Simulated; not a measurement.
# Bands by layer and vacuum level of monolayer T-PtSe2, strain +3 %, part 2 of 2

Wanted: the bands by layer, the work function or ionisation potential, and valence spectra of monolayer T-PtSe2, strain +3 %. Spin–orbit coupling is left out of the bands unless a step names it.

DFT, PBEsol, plane-wave PAW, scalar-relativistic; PAW set soft_1.

So far, gap on the k-mesh (eV): step 3 (relaxation) 1.49.

The database entry behind the starting cell has ideal inner coordinates that were not refined, so it need not match the best structure at ambient conditions.

## 4. Layer-resolved bands, DOS and potential (continued)

The DOS has structure finer than the step of the table below, so its rows give means over 1 eV, whole bins alone (the curve runs from -16.0 to 7.20 eV). Peaks (eV: height): total -12.5: 4.90, -4.9: 5.66, -3.6: 7.68, -2.5: 5.71; Pt 5d -4.9: 3.14, -3.6: 4.19, -2.5: 4.78, -1.5: 1.48; Se 4p -4.7: 2.62, -3.6: 3.05, -0.4: 2.59, 1.9: 2.58; Se 4s -12.5: 4.35; Pt 6s -5.7: 0.391, 4.8: 0.508, 5.3: 0.507, 5.9: 0.814.

* holds the states left over by the projection beside any projected weight of its own. Table of DOS by E, zero at the valence-band maximum; means over each step; values in states/eV/cell:

```tsv
E (eV)	total	Pt 5d	Se 4p	Se 4s	Pt 6s	Pt 6p*
-15	3.5e-5	0	0	2.2e-5	1.1e-5	0
-14	0.575	0.00588	0.0235	0.402	0.143	6.7e-4
-13	2.05	0.124	0.0544	1.75	0.112	0.00442
-12	1.37	0.113	0.00703	1.25	8.1e-4	0.00175
-11	0	0	0	0	0	0
-10	0	0	0	0	0	0
-9	0	0	0	0	0	0
-8	0	0	0	0	0	0
-7	1.2e-4	2.7e-5	6.4e-5	0	2.2e-5	0
-6	1.14	0.284	0.607	0.0331	0.198	0.0122
-5	4.23	2.12	1.84	0.120	0.106	0.0379
-4	2.91	1.49	1.23	0.0838	0.0751	0.0316
-3	2.61	2.00	0.510	0.0341	0.0391	0.0227
-2	2.80	1.50	1.09	0.0729	0.0987	0.0439
-1	2.89	0.885	1.90	0.0259	0.0113	0.0608
0	1.43	0.179	1.23	0.00453	5.3e-4	0.0219
1	0.633	0.198	0.387	0.0253	2.8e-4	0.0222
2	3.08	0.888	2.04	0.0715	9.9e-4	0.0864
3	0.285	0.0809	0.200	8.5e-5	9.8e-6	0.00391
4	0.0390	6.4e-4	0.00673	0.00335	0.0149	0.0133
5	1.39	0.0183	0.269	0.0355	0.396	0.670
6	2.77	0.0176	0.261	0.0404	0.411	2.04
```

Sums over each group's atoms; a table of it gives point samples, which can step over narrow peaks. DOS of the group against E, zero at the valence-band maximum; values in states/eV:

```tsv
E (eV)	layer 2: Pt 5d	layer 1: Se 4p	layer 3: Se 4p	layer 1: Se 4s	layer 3: Se 4s	layer 2: Pt 6s
-15	0	0	0	0	0	0
-14	0.00654	0.0134	0.0134	0.236	0.236	0.192
-13	0.0618	0.0276	0.0276	0.635	0.635	0.117
-12	0.0221	0.00166	0.00166	0.220	0.220	2.9e-6
-11	0	0	0	0	0	0
-10	0	0	0	0	0	0
-9	0	0	0	0	0	0
-8	0	0	0	0	0	0
-7	0	0	0	0	0	0
-6	0.244	0.305	0.305	0.0159	0.0159	0.209
-5	2.79	1.04	1.04	0.0267	0.0267	0.0235
-4	0.633	0.279	0.279	0.0128	0.0128	0.0523
-3	1.14	0.207	0.207	0.00865	0.00865	0.0144
-2	0.982	0.508	0.508	0.0398	0.0398	0.0751
-1	0.833	0.829	0.829	0.00966	0.00966	0.00617
0	0.0889	0.625	0.625	0.00173	0.00173	2.1e-4
1	0.0698	0.0608	0.0608	0.00503	0.00503	1.5e-4
2	0.999	1.14	1.14	0.0516	0.0516	0.00102
3	0.00936	0.0109	0.0109	0	0	0
4	1.1e-5	4.6e-5	4.6e-5	5.7e-5	5.7e-5	3.3e-4
5	0.0152	0.114	0.114	0.0183	0.0183	0.337
6	0.0167	0.149	0.149	0.0192	0.0192	0.466
7	0.0118	0.0364	0.0364	0.00696	0.00696	0.112
```

This run's widths, added to any smearing of the DOS itself: Gaussian 0.45 eV, Lorentzian 0.1 eV. Table of intensity by binding energy, zero at the valence-band maximum; values in % of the maximum within 13 eV:

```tsv
binding energy (eV)	21.2 eV	40.8 eV	1486.7 eV	9251.7 eV
-1	1.05	0.515	0.677	0.405
0	38.5	8.77	17.5	8.60
1	67.9	35.1	44.4	26.2
2	52.0	44.9	47.5	32.2
3	43.8	57.2	52.4	35.9
4	50.2	44.3	46.3	31.2
5	96.9	86.5	89.4	59.3
6	25.3	13.2	18.0	13.4
7	1.00	0.758	0.880	0.640
8	0.410	0.343	0.413	0.328
9	0.242	0.217	0.301	0.280
10	0.163	0.170	0.314	0.360
11	0.118	0.201	0.589	0.820
12	-	3.94	18.7	28.8
13	-	5.94	31.8	49.9
14	-	1.15	9.75	16.5
15	-	0.0945	0.379	0.574
```

Maxima picked by a test of local sharpness, so broad peaks and shoulders can be missing; peaks within 0.45 eV of a curve's cut are left out. Valence peaks, by row:

```tsv
photon energy (eV)	binding energy (eV)	height (% of the maximum within 13 eV)	main shell	its share (%)
21.2	4.925	99.16	Se 4p	57.12
21.2	3.575	100	Se 4p	50.46
21.2	2.425	69.84	Pt 5d	69.14
21.2	1.274	72.71	Se 4p	73.63
21.2	0.5245	73.19	Se 4p	84.61
40.8	12.47	15.46	Pt 5d	67.58
40.8	4.974	87.1	Pt 5d	94.27
40.8	3.575	100	Pt 5d	95.38
40.8	2.474	97.31	Pt 5d	98.16
40.8	1.425	43.13	Pt 5d	89.5
1487	12.52	65.64	Se 4s	85.94
1487	4.925	90.77	Pt 5d	74.94
1487	3.575	100	Pt 5d	79.28
1487	2.474	88	Pt 5d	90.23
1487	1.375	51.45	Pt 5d	61.82
9252	12.52	100	Se 4s	93.32
9252	4.925	60.46	Pt 5d	78.62
9252	3.575	67.6	Pt 5d	81.96
9252	2.474	62.04	Pt 5d	89.43
9252	1.425	31.78	Pt 5d	70.54
```

From the valence-band maximum. Table of planar mean, electrostatic potential by z:

```tsv
z (Å)	planar mean, electrostatic potential (eV)
0.0	5.62
0.5	5.62
1.0	5.62
1.5	5.62
2.0	5.62
2.5	5.62
3.0	5.62
3.5	5.62
4.0	5.61
4.5	5.61
5.0	5.59
5.5	5.51
6.0	5.19
6.5	3.70
7.0	-0.448
7.5	-1.51
8.0	-6.02
8.5	-11.0
9.0	-11.1
9.5	-6.49
10.0	-1.60
10.5	-0.605
11.0	3.52
11.5	5.14
12.0	5.51
12.5	5.59
13.0	5.61
13.5	5.61
14.0	5.62
14.5	5.62
15.0	5.62
15.5	5.62
16.0	5.62
16.5	5.62
17.0	5.62
```

Shapes are the site's partial DOS without matrix elements, which overweights lines from ligand s bands. Table of intensity by emission energy less the core level's binding energy, zero at the valence-band maximum; read off at these points; values in % of the unpolarised maximum:

```tsv
emission energy less the core level's binding energy (eV)	Se K-beta valence	Se K-beta valence, E along x	Se K-beta valence, E along y	Se K-beta valence, E along z	Se L3-N1	Pt L-beta5
-15.50	2.49	2.35	2.35	2.79	5.82	7.40
-15.00	2.90	2.67	2.67	3.36	9.49	8.23
-14.50	3.45	3.10	3.10	4.14	17.8	9.18
-14.00	4.09	3.64	3.64	5.01	33.4	10.2
-13.50	4.70	4.20	4.20	5.70	54.3	11.4
-13.00	5.09	4.64	4.64	6.00	83.3	12.5
-12.50	5.22	4.89	4.89	5.90	99.2	13.5
-12.00	5.25	5.06	5.06	5.63	64.7	14.6
-11.50	5.40	5.36	5.36	5.49	28.7	15.6
-11.00	5.80	5.89	5.89	5.61	14.0	16.8
-10.50	6.46	6.68	6.68	6.02	8.17	18.4
-10.00	7.41	7.77	7.77	6.70	5.40	20.3
-9.50	8.71	9.24	9.24	7.66	3.87	22.9
-9.00	10.5	11.3	11.3	8.99	2.95	26.1
-8.50	13.0	14.1	14.1	10.8	2.37	30.2
-8.00	16.6	18.3	18.3	13.4	2.02	35.3
-7.50	22.1	24.6	24.6	17.2	1.84	41.6
-7.00	30.5	34.4	34.4	22.8	1.88	49.1
-6.50	43.0	48.9	48.9	31.2	2.32	57.9
-6.00	59.2	67.2	67.2	43.1	3.33	67.4
-5.50	75.5	84.4	84.4	57.7	4.55	76.9
-5.00	86.9	94.2	94.2	72.2	5.86	85.6
-4.70	90.1	95.6	95.6	79.1	6.33	90.0
-4.50	90.9	95.0	95.0	82.6	6.20	92.6
-4.00	90.4	91.8	91.8	87.7	5.60	97.5
-3.50	88.0	88.4	88.4	87.1	5.35	99.8
-3.00	84.7	85.5	85.5	83.3	4.11	99.3
-2.50	85.4	85.3	85.3	85.7	3.92	95.9
-2.00	91.1	87.5	87.5	98.4	3.89	90.0
-1.50	97.8	88.8	88.8	116	3.18	82.1
-1.10	100.0	87.1	87.1	126	2.41	75.0
-1.00	99.8	86.1	86.1	127	2.22	73.1
-0.80	98.2	83.3	83.3	128	1.89	69.4
-0.50	92.6	76.7	76.7	124	1.48	63.8
0.00	75.7	60.8	60.8	106	0.975	54.7
0.50	55.2	43.7	43.7	78.1	0.656	46.5
1.00	38.4	30.7	30.7	53.8	0.492	39.3
```

Sums over each group's atoms; left-over states aren't shared out by site. Site centres, by row:

```tsv
group	element	shell	occupied states	centre of occupied part (eV)	centre up to the window's top (eV)
layer 1	Se	4s	1.888	-11.87	-11.13
layer 1	Se	4p	4.244	-2.882	-1.376
layer 2	Pt	6s	0.7843	-7.374	-0.3625
layer 2	Pt	5d	8.702	-3.575	-2.889
layer 3	Se	4s	1.888	-11.87	-11.13
layer 3	Se	4p	4.244	-2.882	-1.376
```

Window up to 7.2 eV. Shell moments, by row:

```tsv
element	shell	occupied states an atom	centre of occupied part (eV)	rms width of occupied part (eV)	centre up to the window's top (eV)	rms width up to the window's top (eV)
Se	4s	1.888	-11.87	2.79	-11.13	4.299
Se	4p	4.244	-2.882	2.182	-1.376	3.169
Pt	6s	0.7843	-7.374	4.47	-0.3625	7.155
Pt	6p*	0.2378	-2.917	2.417	5.685	2.215
Pt	5d	8.702	-3.575	2.077	-2.889	2.693
```

The spectra weight each projected shell by its atomic cross section (Dirac–Hartree–Slater) and angular factor, for linear light with the analyser at 10° from the polarisation. Broadening, on top of any smearing of the DOS itself: a Gaussian of 0.45 eV and a Lorentzian of 0.1 eV plus 0 times the binding energy (full widths), Fermi edge at 300 K. Each atom is damped by exp[−depth/(λ cos θ)], θ = 0° from the normal, λ from the universal curve. Curves are cut 10 eV under the photon energy, above any shell that the free atom's threshold puts out of reach, or at the lower edge of the window: 11.2 eV at 21.2 eV, 16 eV at 40.8 eV, 16 eV at 1486.7 eV and 16 eV at 9251.7 eV. A star in tables and legends marks shells that hold the states left over by the projection (0.9 % of the filled ones), a stand-in for orbitals that the files don't project on. Dipole terms alone, which is rough above 3 keV; no background, satellites or final-state effects.

How the area divides among the shells (%):

```tsv
shell	21.2 eV	40.8 eV	1486.7 eV	9251.7 eV
Se 4s	0.0	1.8	16.8	34.0
Se 4p	61.0	6.3	21.0	10.3
Pt 6s	0.1	0.0	0.8	3.1
Pt 5d	38.8	91.8	61.3	52.5
```

Cross sections used, in Mb an electron:

```tsv
shell	21.2 eV	40.8 eV	1486.7 eV	9251.7 eV
Se 4s	-	0.075	0.0011	2.4e-5
Se 4p	2.0	0.14	6.9e-4	4.9e-6
Pt 6s	0.067	0.012	2.6e-4	1.1e-5
Pt 5d	3.6	3.1	0.0022	2.2e-5
```

Regions along c: top from 10.5 to 14.0 Å, middle from 8.2 to 9.4 Å.

States with weight above 0.08 nearest the zero at K of the zone, within the window kept, -6.2 to 5.2 eV (levels that the program groups as degenerate share a row):

```tsv
E (eV)	weight, total	weight, top	weight, middle
-5.57	1.00	0.04	0.32
-5.00	2.00	0.08	0.79
-3.54	2.00	0.17	1.30
-2.70	1.00	0.01	0.58
-2.15	1.00	0.10	0.08
-1.20	2.00	0.18	1.13
1.68	2.00	0.25	0.74
```

States with weight above 0.08 nearest the zero at Γ of the zone, within the window kept, -6.2 to 5.2 eV (levels that the program groups as degenerate share a row):

```tsv
E (eV)	weight, total	weight, top	weight, middle
-5.46	2.00	0.03	1.25
-4.96	1.00	0.14	0.45
-2.98	2.00	0.01	1.37
-1.16	1.00	0.10	0.28
-0.60	1.00	0.22	0.30
-0.37	2.00	0.14	0.26
2.75	2.00	0.16	0.72
4.33	1.00	0.28	0.16
5.04	1.00	0.17	0.19
```

States with weight above 0.08 nearest the zero at M of the zone, within the window kept, -6.2 to 5.2 eV (levels that the program groups as degenerate share a row):

```tsv
E (eV)	weight, total	weight, top	weight, middle
-3.90	1.00	0.08	0.51
-3.82	1.00	0.12	0.22
-2.60	1.00	0.00	0.85
-2.53	1.00	0.01	0.71
-2.35	1.00	0.05	0.24
-2.06	1.00	0.07	0.51
-1.29	1.00	0.20	0.22
2.07	1.00	0.12	0.49
2.60	1.00	0.09	0.29
4.62	1.00	0.17	0.26
```

The largest force component on a free atom is 0.078 eV/Å. The relaxation held a dispersion term that this run leaves out, so the two needn't agree; the term doesn't enter the levels.

## 5. Results

```yaml
ionisation_potential: 5.62 eV
electron_affinity_kohn_sham: 4.51 eV
```

The valence top of monolayer T-PtSe2, strain +3 % lies 5.62 eV below the vacuum and the lowest empty level 4.51 eV. The gap on the path is indirect, from a point between K and Γ to a point between Γ and M. At 21.2 eV the valence spectrum has its highest listed peaks within 10.8 eV at 0.5 eV (Se 4p), 1.3 eV (Se 4p), 2.4 eV (Pt 5d), 3.6 eV (Se 4p) and 4.9 eV (Se 4p). At 1486.7 eV the valence spectrum has its highest listed peaks within 13 eV at 1.4 eV (Pt 5d), 2.5 eV (Pt 5d), 3.6 eV (Pt 5d), 4.9 eV (Pt 5d) and 12.5 eV (Se 4s). The shell named is the one with most of the intensity, cross sections included, not always the one with most states there. In the main run, from 1486.7 eV towards hard X-rays the Se 4s share grows by 17 points, as its cross section falls more slowly with photon energy than those of the shells it gains on. The strain counts from the parent's lattice, not from this functional's own. Where the k-mesh misses a band edge that the path finds, ionisation potential and affinity are moved to the path's edges (step: bands). Spin–orbit coupling is left out, which matters for the heavy atoms here. The affinity uses the Kohn–Sham gap, which is too small, so the true affinity is lower and the true ionisation potential usually higher.

Wall times of the underlying runs (PtSe2, 3 atoms, cutoff 420 eV), all on 4 threads of Intel Xeon Platinum 8375C at 2.90GHz (Ice Lake), shared host:

| run | level | k-mesh | dense mesh | wall time |
| --- | --- | --- | --- | --- |
| SCF and DOS | PBEsol | 12×12×6 | 12×12×8 | 4.1 s |
| relaxation of atoms | PBEsol+D3(BJ) | 6×6×1 | – | 2.1 s |
| SCF, states at listed k-points and DOS | PBEsol | 12×12×1 | – | 4 s |

[Logs are printed without paths, hosts, clocks, repeated set-up lines and the standing remarks that a program may print on its own settings, such as how far it seeks lower states.]

[Hosts, paths, dates, database ids (printed as entryN), source tags and the programs' standing remarks are cut or masked in the printed files.]

[Maps of the electrostatic potential energy from the program leave out the sawtooth potential of an applied field or a dipole correction, so their vacuum need not be flat; work functions include it.]
